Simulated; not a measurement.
Records of electronic-structure calculations.

## Generalised stacking fault on (110) of BePd (80 atoms): cost and accuracy of settings

The cell holds 80 atoms: 40 Be and 40 Pd. Its edges and angles: a = 5.626 Å, b = 7.956 Å, c = 19.979 Å, α = 90.0°, β = 84.6°, γ = 90.0°. It derives from BePd (CsCl-type). CsCl-type BePd (a = 2.813 A), cell with z along [110], 2 x 2 x 5 periods; the third cell vector is tilted by 0.667 of [001] and lengthened by 0 A, so the cell holds one fault; displaced by a Gaussian of 0.01 A. The structure's axis is c.

```
method                      : Kohn-Sham DFT, PBE, PAW (set soft_2), plane waves (and 3 further levels or steps)
program                     : unnamed code
settings of one run         : cutoff 420 eV, 4×3×1 k-mesh, Fermi-Dirac occupations, smearing width 0.1 eV, threads 4, repeats 1×1×1
cost                        : 6 runs, 11 min in all on 4 threads of Intel Xeon 6975P-C (Granite Rapids), shared host (the runs of this entry)
notes                       : The program’s warnings: slots ram shed. At 80 atoms the fastest of the runs at a preset level, support functions low, takes roughly 1.5 times the time of plane waves (whose run also made extra analyses, so the like-for-like ratio is larger), in 14 SCF cycles against 8. 83 levels are partly filled, by over 2 % (on the run’s k-points), as in a metal. The geometry was built by rule, was displaced at random and isn’t relaxed at this level: its force components are 0.43 eV/Å r.m.s. The host structure and its lattice constant were typed by rule, without a check against the phase diagram.
free energy per atom        : -3533.3458 eV/atom
density                     : 8.611 g/cm³
pressure                    : 4.766 GPa
r.m.s. force component      : 0.4284 eV/Å
wall time of the 6 DFT runs : 11 min
```

Tightening the reference moves its forces by 0.025 % with a cutoff of 500 eV, within the tolerance. No finished run tests a denser k-mesh on its own, so convergence there is open, and in a cell without a clear gap sampling can be the largest error. Of the other numerical variants, support functions low (0.17 %) and support functions medium (0.17 %) stay within 1 % of the reference; Γ point alone (41 %) lies over 1 %. The change to functional PBEsol moves the forces by 9.0 meV/Å r.m.s. (2.1 %).

[Logs are printed without paths, hosts, clocks, repeated set-up lines and the standing remarks that a program may print on its own settings, such as how far it seeks lower states.]

[Hosts, paths, dates, database ids (printed as entryN), source tags and the programs' standing remarks are cut or masked in the printed files.]
